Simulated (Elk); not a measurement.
**Cost against accuracy in the optics of CdS (Greenockite)**

Settings are changed, step by step, from a base run on CdS (Greenockite). The cell comes from an older database entry, whose edges can differ from later determinations, mostly by under a per cent.

Main program and level: Elk 11.2.3 (patched build); DFT, LDA, all-electron APW+lo, Dirac cores, scalar-relativistic bands, independent-particle optical response without local fields.

Report form: the programs' logs are mostly left out.

The database entry behind the starting cell differs from later determinations by our own check (about 0.35 % long), so it need not match the best structure at ambient conditions.

### Step 1. Starting point

It takes space group P6_3mc (No. 186, hexagonal). Conventional cell: a = 4.150 Å, b = 4.150 Å, c = 6.737 Å, α = 90.00°, β = 90.00°, γ = 120.00°. Cd has 4 S at 2.53 to 2.54 Å nearest. S has 4 Cd at 2.53 to 2.54 Å nearest. Farther neighbours and most contacts between anions are not listed.

As a file:

```cif
data_structure
_symmetry_space_group_name_H-M 'P 1'
_symmetry_Int_Tables_number 1
_cell_length_a 4.1500
_cell_length_b 4.1500
_cell_length_c 6.7370
_cell_angle_alpha 90.000
_cell_angle_beta 90.000
_cell_angle_gamma 120.000
_cell_volume 100.48
loop_
_atom_site_label
_atom_site_type_symbol
_atom_site_fract_x
_atom_site_fract_y
_atom_site_fract_z
_atom_site_occupancy
Cd1 Cd 0.66667 0.33333 0.50000 1
Cd2 Cd 0.33333 0.66667 0.00000 1
S3 S 0.66667 0.33333 0.87500 1
S4 S 0.33333 0.66667 0.37500 1
```

### Step 2. Ground state

First the ground state: is it a metal or has it a gap?

This step: DFT, LDA, all-electron APW+lo, Dirac cores, scalar-relativistic bands, ground state (Elk 11.2.3 (patched build)).

File elk.in:

```
tasks
  0
  120

xctype
  3

nempty
  9

lorbcnd
  .true.

rgkmax
  7.0

swidth
  0.0018375

maxscl
  100

epsengy
  1e-05

sppath
  './'

avec
  7.842363417191 0.000000000000 0.000000000000
  -3.921181708595 6.791685944997 0.000000000000
  0.000000000000 0.000000000000 12.731084901604

atoms
  2
  'Cd.in'
  2
  0.666666666667 0.333333333333 0.500000000000   0.000 0.000 0.000
  0.333333333333 0.666666666667 0.000000000000   0.000 0.000 0.000
  'S.in'
  2
  0.666666666667 0.333333333333 0.875000000000   0.000 0.000 0.000
  0.333333333333 0.666666666667 0.375000000000   0.000 0.000 0.000

ngridk
  9 9 4
```

The run is started by

```bash
> OMP_NUM_THREADS=4 elk
```

Run time: 53 s. Hardware: 4 threads of Arm Neoverse V1, shared host; peak memory 0.16 GiB.

This step gave:

- total energy: -11978 Ha
- Fermi energy: 2.807 eV
- DOS at the Fermi level: 6.16e-5 states/eV/cell
- gap on the k-mesh: 0.9052 eV
- direct gap on the mesh: 0.9052 eV

There is a gap, 0.91 eV on this mesh (points off the mesh can give less), so no carriers' term is needed.

### Step 3. Independent particles

The spectrum is a sum over vertical transitions between filled and empty bands at the fixed density, so many empty bands are needed.

This step: DFT, LDA, all-electron APW+lo, Dirac cores, scalar-relativistic bands, independent-particle optical response without local fields (Elk 11.2.3 (patched build)).

elk.in: that of step 2 with these lines changed.

```diff
@@ -1,4 +1,7 @@
 tasks
-  0
-  120
+  121
+
+optcomp
+  1 1
+  3 3
 
@@ -17,9 +20,7 @@
 swidth
-  0.0018375
+  0.0055124
 
-maxscl
-  100
-
-epsengy
-  1e-05
+wplot
+  400 100 0
+  0.0 0.58799
```

The run is started by

```bash
> OMP_NUM_THREADS=4 elk
```

It took 2.2 s on 4 threads; peak memory 0.04 GiB.

This step gave:

| Item | Value |
| --- | --- |
| electronic dielectric constant ε∞, mean over x, y and z (by symmetry where fewer were run) | 7.353 |

The Im ε has structure finer than the step of the table below, so its rows give means over 0.5 eV, whole bins alone (the curve runs from 0 to 16.0 eV). Peaks (eV: height): E ∥ x 0.92: 2.77, 3.92: 6.47, 4.60: 6.95, 6.44: 8.62; E ∥ z 0.96: 2.87, 1.76: 3.86, 3.92: 7.68, 5.20: 10.4, 6.56: 9.47, 7.64: 7.58.

Sum at mesh points, not converged in k; values under the direct gap are tails of Lorentzian lines. Table of Im ε by photon energy; means over each step:

```csv
photon energy (eV),E ∥ x,E ∥ z
0.5,0.469,0.396
1.0,1.73,1.85
1.5,1.14,1.60
2.0,1.59,1.89
2.5,2.32,1.94
3.0,2.63,2.47
3.5,3.89,3.47
4.0,5.70,6.41
4.5,6.25,6.75
5.0,6.36,8.26
5.5,5.68,4.77
6.0,7.01,5.59
6.5,7.96,8.36
7.0,6.32,5.88
7.5,6.79,6.99
8.0,5.09,5.37
8.5,3.24,3.24
9.0,2.62,2.42
9.5,2.22,2.19
10.0,1.80,2.13
10.5,1.61,1.58
11.0,1.56,1.42
11.5,1.35,1.38
12.0,0.965,1.01
12.5,0.987,0.822
13.0,0.879,0.876
13.5,0.809,0.866
14.0,0.980,1.01
14.5,0.857,0.975
15.0,0.723,0.706
15.5,0.608,0.597
```

### Step 4. RPA with local fields

Local fields let the induced charge screen the field inside the cell, which as a rule lowers ε, most along directions where the density is uneven.

This step: DFT, LDA, all-electron APW+lo, Dirac cores, scalar-relativistic bands, RPA, optical limit (Elk 11.2.3 (patched build)).

elk.in: that of step 3 with these lines changed.

```diff
@@ -1,3 +1,9 @@
 tasks
-  121
+  320
+
+fxctype
+  1
+
+gmaxrf
+  2.0
```

The run is started by

```bash
> OMP_NUM_THREADS=4 elk
```

Run time: 10 min. Hardware: 4 threads; peak memory 0.3 GiB; 40 min of CPU time.

Read-outs, printed or worked out from the files:

```
electronic dielectric constant ε∞, mean over x, y and z (by symmetry where fewer were run) : 6.733
```

The runs together, line E ∥ x. The Im ε, E ∥ x by photon energy; read off at these points:

```
photon energy (eV)  base run  RPA with local fields
              0.00         0                      -
              0.50     0.352                  0.350
              0.92      2.77                   2.79
              1.00      2.06                   2.08
              1.50     0.894                  0.875
              2.00      1.68                   1.66
              2.50      2.78                   2.68
              3.00      2.41                   2.27
              3.50      3.56                   3.27
              3.92      6.47                   5.94
              4.00      6.09                   5.67
              4.50      6.44                   5.69
              4.60      6.95                   6.22
              5.00      6.35                   5.67
              5.50      5.52                   4.67
              6.00      7.23                   5.01
              6.50      8.53                   5.99
              7.00      6.38                   4.36
              7.50      6.75                   4.48
              7.64      7.05                   4.85
              8.00      4.91                   4.94
              8.50      3.27                   3.47
              9.00      2.66                   2.51
              9.50      2.17                   2.22
             10.00      1.81                   1.90
             10.50      1.57                   1.50
             11.00      1.56                   1.52
             11.50      1.40                   1.43
             12.00     0.944                   1.14
             12.50     0.998                   1.02
             13.00     0.867                  0.926
             13.50     0.775                  0.718
             14.00     0.989                  0.955
             14.50     0.856                  0.817
             15.00     0.733                  0.773
             15.50     0.604                  0.587
```

ε∞ goes from 7.35 to 6.73, at 12 times the base run's time with the bands' step included (this step alone took 10 min, against 2.2 s).

### Step 5. Bootstrap kernel

A long-range kernel whose strength is iterated with ε.

This step: DFT, LDA, all-electron APW+lo, Dirac cores, scalar-relativistic bands, linear-response TDDFT with the bootstrap kernel, optical limit (Elk 11.2.3 (patched build)).

elk.in: that of step 4 with these lines changed.

```diff
@@ -4,3 +4,3 @@
 fxctype
-  1
+  210
```

The run is started by

```bash
> OMP_NUM_THREADS=4 elk
```

Run time: 11 min. Hardware: 4 threads; peak memory 0.3 GiB; 40 min of CPU time.

This step gave:

- electronic dielectric constant ε∞, mean over x, y and z (by symmetry where fewer were run): 7.447

The Im ε, E ∥ x has structure finer than the step of the table below, so its rows give means over 0.5 eV, whole bins alone (the curve runs from 0.0400 to 16.0 eV). Peaks (eV: height): RPA with local fields 0.92: 2.79, 1.72: 2.09, 3.92: 5.94, 4.60: 6.22, 6.52: 6.00, 7.84: 5.45; bootstrap kernel 0.88: 3.46, 1.72: 2.62, 3.92: 7.07, 4.56: 6.95, 6.48: 6.05, 7.80: 5.27.

The runs together, line E ∥ x. The Im ε, E ∥ x by photon energy; means over each step:

```csv
photon energy (eV),RPA with local fields,bootstrap kernel
0.5,0.468,0.611
1.0,1.73,2.14
1.5,1.11,1.40
2.0,1.56,1.91
2.5,2.24,2.80
3.0,2.48,3.11
3.5,3.56,4.46
4.0,5.23,6.18
4.5,5.57,6.34
5.0,5.58,5.93
5.5,4.71,4.87
6.0,4.93,5.20
6.5,5.62,5.66
7.0,4.35,4.29
7.5,4.61,4.61
8.0,4.91,4.63
8.5,3.42,3.15
9.0,2.56,2.42
9.5,2.30,2.18
10.0,1.91,1.80
10.5,1.54,1.48
11.0,1.51,1.47
11.5,1.45,1.41
12.0,1.17,1.12
12.5,1.03,0.995
13.0,0.920,0.888
13.5,0.746,0.731
14.0,0.925,0.908
14.5,0.825,0.808
15.0,0.754,0.734
15.5,0.595,0.583
```

Against “RPA with local fields”: ε∞ goes from 6.73 to 7.45, at about the same cost with the bands' step included (this step alone took 11 min, against 10 min).

### Step 6. Ground state with PBE

The potential changes, so the ground state is converged anew from the last density.

This step: DFT, PBE, all-electron APW+lo, Dirac cores, scalar-relativistic bands, ground state (Elk 11.2.3 (patched build)).

elk.in: that of step 5 with these lines changed.

```diff
@@ -1,16 +1,7 @@
 tasks
-  320
-
-fxctype
-  210
-
-gmaxrf
-  2.0
-
-optcomp
-  1 1
-  3 3
+  1
+  120
 
 xctype
-  3
+  20
 
@@ -26,7 +17,9 @@
 swidth
-  0.0055124
+  0.0018375
 
-wplot
-  400 100 0
-  0.0 0.58799
+maxscl
+  100
+
+epsengy
+  1e-05
```

The run is started by

```bash
> OMP_NUM_THREADS=4 elk
```

The job ended after 56 s (4 threads; peak memory 0.18 GiB).

Read-outs, printed or worked out from the files:

- total energy: -11991 Ha
- Fermi energy: 3.196 eV
- DOS at the Fermi level: 3.75e-6 states/eV/cell
- gap on the k-mesh: 1.187 eV
- direct gap on the mesh: 1.187 eV

With PBE the gap on the mesh is 1.19 eV, against 0.91 eV in the first ground state.

### Step 7. Functional PBE

Another local or semilocal functional on the same cell shows how much of the result is the choice of functional.

This step: DFT, PBE, all-electron APW+lo, Dirac cores, scalar-relativistic bands, independent-particle optical response without local fields (Elk 11.2.3 (patched build)).

elk.in: that of step 6 with these lines changed.

```diff
@@ -1,4 +1,7 @@
 tasks
-  1
-  120
+  121
+
+optcomp
+  1 1
+  3 3
 
@@ -17,9 +20,7 @@
 swidth
-  0.0018375
+  0.0055124
 
-maxscl
-  100
-
-epsengy
-  1e-05
+wplot
+  400 100 0
+  0.0 0.58799
```

The run is started by

```bash
> OMP_NUM_THREADS=4 elk
```

The job ended after 2.3 s (4 threads; peak memory 0.05 GiB).

This step gave:

```
electronic dielectric constant ε∞, mean over x, y and z (by symmetry where fewer were run) : 6.370
```

The Im ε, E ∥ x has structure finer than the step of the table below, so its rows give means over 0.5 eV, whole bins alone (the curve runs from 0 to 16.0 eV). Peaks (eV: height): base run 0.92: 2.77, 3.92: 6.47, 4.60: 6.95, 6.44: 8.62; functional PBE 1.20: 1.69, 4.12: 5.98, 5.08: 6.56, 6.64: 8.35.

The runs together, line E ∥ x. The Im ε, E ∥ x by photon energy; means over each step:

```csv
photon energy (eV),base run,functional PBE
0.5,0.469,0.111
1.0,1.73,0.863
1.5,1.14,0.768
2.0,1.59,1.49
2.5,2.32,1.64
3.0,2.63,2.21
3.5,3.89,3.16
4.0,5.70,4.93
4.5,6.25,5.30
5.0,6.36,6.36
5.5,5.68,5.72
6.0,7.01,5.84
6.5,7.96,7.80
7.0,6.32,6.61
7.5,6.79,6.49
8.0,5.09,5.90
8.5,3.24,3.63
9.0,2.62,2.65
9.5,2.22,2.39
10.0,1.80,1.95
10.5,1.61,1.60
11.0,1.56,1.63
11.5,1.35,1.40
12.0,0.965,1.09
12.5,0.987,0.940
13.0,0.879,0.956
13.5,0.809,0.792
14.0,0.980,0.982
14.5,0.857,0.868
15.0,0.723,0.773
15.5,0.608,0.619
```

ε∞ goes from 7.35 to 6.37, at about the same cost with the bands' step included (this step alone took 2.3 s, against 2.2 s).

### Step 8. Ground state with TB-mBJ

This step: DFT, mBJ, all-electron APW+lo, Dirac cores, scalar-relativistic bands, ground state (Elk 11.2.3 (patched build)).

elk.in: that of step 7 with these lines changed.

```diff
@@ -1,10 +1,10 @@
 tasks
-  121
-
-optcomp
-  1 1
-  3 3
+  1
+  120
 
 xctype
-  20
+  100 208 12
+
+metagga
+  .true.
 
@@ -20,7 +20,9 @@
 swidth
-  0.0055124
+  0.0018375
 
-wplot
-  400 100 0
-  0.0 0.58799
+maxscl
+  100
+
+epsengy
+  1e-05
```

The run is started by

```bash
> OMP_NUM_THREADS=4 elk
```

Run time: 2.7 min. Hardware: 4 threads; peak memory 0.43 GiB.

Read-outs, printed or worked out from the files:

```
Fermi energy           : 3.971 eV
DOS at the Fermi level : 2.01e-9 states/eV/cell
gap on the k-mesh      : 2.797 eV
direct gap on the mesh : 2.797 eV
```

With TB-mBJ the gap on the mesh is 2.80 eV, against 0.91 eV in the first ground state.

### Step 9. Functional TB-mBJ

TB-mBJ opens gaps towards measured values at semilocal cost, and tends to narrow the bands.

This step: DFT, mBJ, all-electron APW+lo, Dirac cores, scalar-relativistic bands, independent-particle optical response without local fields (Elk 11.2.3 (patched build)).

elk.in: that of step 8 with these lines changed.

```diff
@@ -1,4 +1,7 @@
 tasks
-  1
-  120
+  121
+
+optcomp
+  1 1
+  3 3
 
@@ -20,9 +23,7 @@
 swidth
-  0.0018375
+  0.0055124
 
-maxscl
-  100
-
-epsengy
-  1e-05
+wplot
+  400 100 0
+  0.0 0.58799
```

The run is started by

```bash
> OMP_NUM_THREADS=4 elk
```

The job ended after 2.5 s (4 threads; peak memory 0.09 GiB; 9.6 s of CPU time).

Read-outs, printed or worked out from the files:

| Item | Value |
| --- | --- |
| electronic dielectric constant ε∞, mean over x, y and z (by symmetry where fewer were run) | 4.272 |

TB-mBJ gaps from this build of Elk lie 0.1 to 0.25 eV off published all-electron values in test cases. The sum runs over mesh points 0.23 Å⁻¹ apart with no interpolation, so peaks are partly noise of the mesh and static values carry its error.

The Im ε, E ∥ x has structure finer than the step of the table below, so its rows give means over 0.5 eV, whole bins alone (the curve runs from 0 to 16.0 eV). Peaks (eV: height): base run 0.92: 2.77, 3.92: 6.47, 4.60: 6.95, 6.44: 8.62; functional TB-mBJ 6.56: 5.51, 7.52: 7.12, 8.48: 6.74.

The runs together, line E ∥ x. The Im ε, E ∥ x by photon energy; means over each step:

| photon energy (eV) | base run | functional TB-mBJ |
| --- | --- | --- |
| 0.5 | 0.469 | 0.0120 |
| 1.0 | 1.73 | 0.0256 |
| 1.5 | 1.14 | 0.0435 |
| 2.0 | 1.59 | 0.0736 |
| 2.5 | 2.32 | 0.193 |
| 3.0 | 2.63 | 0.437 |
| 3.5 | 3.89 | 0.868 |
| 4.0 | 5.70 | 1.36 |
| 4.5 | 6.25 | 1.65 |
| 5.0 | 6.36 | 2.92 |
| 5.5 | 5.68 | 4.21 |
| 6.0 | 7.01 | 5.18 |
| 6.5 | 7.96 | 5.19 |
| 7.0 | 6.32 | 5.34 |
| 7.5 | 6.79 | 6.66 |
| 8.0 | 5.09 | 5.81 |
| 8.5 | 3.24 | 6.42 |
| 9.0 | 2.62 | 4.83 |
| 9.5 | 2.22 | 3.17 |
| 10.0 | 1.80 | 2.71 |
| 10.5 | 1.61 | 2.21 |
| 11.0 | 1.56 | 1.69 |
| 11.5 | 1.35 | 1.42 |
| 12.0 | 0.965 | 1.44 |
| 12.5 | 0.987 | 1.41 |
| 13.0 | 0.879 | 1.06 |
| 13.5 | 0.809 | 0.883 |
| 14.0 | 0.980 | 1.06 |
| 14.5 | 0.857 | 0.769 |
| 15.0 | 0.723 | 0.886 |
| 15.5 | 0.608 | 0.760 |

ε∞ goes from 7.35 to 4.27, at 2.9 times the base run's time with the bands' step included (this step alone took 2.5 s, against 2.2 s).

### Step 10. RPA with local fields, TB-mBJ

The induced potential is part of this response.

This step: DFT, mBJ, all-electron APW+lo, Dirac cores, scalar-relativistic bands, RPA, optical limit (Elk 11.2.3 (patched build)).

elk.in: that of step 9 with these lines changed.

```diff
@@ -1,3 +1,9 @@
 tasks
-  121
+  320
+
+fxctype
+  1
+
+gmaxrf
+  2.0
```

The run is started by

```bash
> OMP_NUM_THREADS=4 elk
```

Elapsed: 11 min, on 4 threads; peak memory 0.29 GiB.

The run was cut off at its time limit.

### Step 11. Bootstrap kernel, TB-mBJ

This step: DFT, mBJ, all-electron APW+lo, Dirac cores, scalar-relativistic bands, linear-response TDDFT with the bootstrap kernel, optical limit (Elk 11.2.3 (patched build)).

elk.in: that of step 10 with these lines changed.

```diff
@@ -4,3 +4,3 @@
 fxctype
-  1
+  210
```

The run is started by

```bash
> OMP_NUM_THREADS=4 elk
```

Wall time 11 min (4 threads); peak memory 0.29 GiB.

The run was cut off at its time limit.

### Step 12. Runs side by side

Missteps, static runs and runs along another axis are left out of this table.

Times include the step that made the bands; memory is that of the last step alone.

Times are for 4 threads of Arm Neoverse V1, shared host. The runs compared:

| no. | run | electronic dielectric constant ε∞, mean over x, y and z (by symmetry where fewer were run) | time | memory (GiB) |
| --- | --- | --- | --- | --- |
| 1 | independent particles | 7.353 | 55 s | 0.04 |
| 2 | RPA with local fields | 6.733 | 11 min | 0.3 |
| 3 | bootstrap kernel | 7.447 | 11 min | 0.3 |
| 4 | functional PBE | 6.370 | 58 s | 0.05 |
| 5 | functional TB-mBJ | 4.272 | 2.7 min | 0.09 |

### Step 13. Summary of results

```json
{
 "electronic dielectric constant ε∞, mean over x, y and z (by symmetry where fewer were run) (independent particles)": "7.35"
}
```

What this shows: ε∞ moves most in “functional TB-mBJ” (-42 %), “functional PBE” (-13 %) and “RPA with local fields” (-8 %). On the mesh the gap is 0.91 eV and the least direct gap 0.91 eV. With PBE the gap on the mesh is 1.19 eV, against 0.91 eV in the first ground state. With TB-mBJ the gap on the mesh is 2.80 eV, against 0.91 eV in the first ground state. Across the runs of step 12 the electronic dielectric constant ε∞, mean over x, y and z (by symmetry where fewer were run) runs from 4.27 (functional TB-mBJ) to 7.45 (bootstrap kernel), while the wall time spans a factor of 12. In the base spectrum excitons and phonon-assisted transitions are missing, and so are local fields; LDA gaps are as a rule too small, which pulls the onset down and ε∞ up. Long-range and bootstrap kernels model the attraction of electron and hole only roughly. In the base run the sum runs over mesh points 0.23 Å⁻¹ apart with no interpolation, so peaks are partly noise of the mesh; over so small a direct gap single mesh points weigh heavily, so ε∞, n and their changes from run to run can be far off. Besides steps told in other documents, this task had 2 steps that ran out of time; those not told in a step above aren't shown.

[Machine, clock and banner lines and Python warnings are left out of the logs.]

[Logs are printed without paths, hosts, clocks, repeated set-up lines and the standing remarks that a program may print on its own settings, such as how far it seeks lower states.]

[Hosts, paths, dates, database ids (printed as entryN), source tags and the programs' standing remarks are cut or masked in the printed files.]
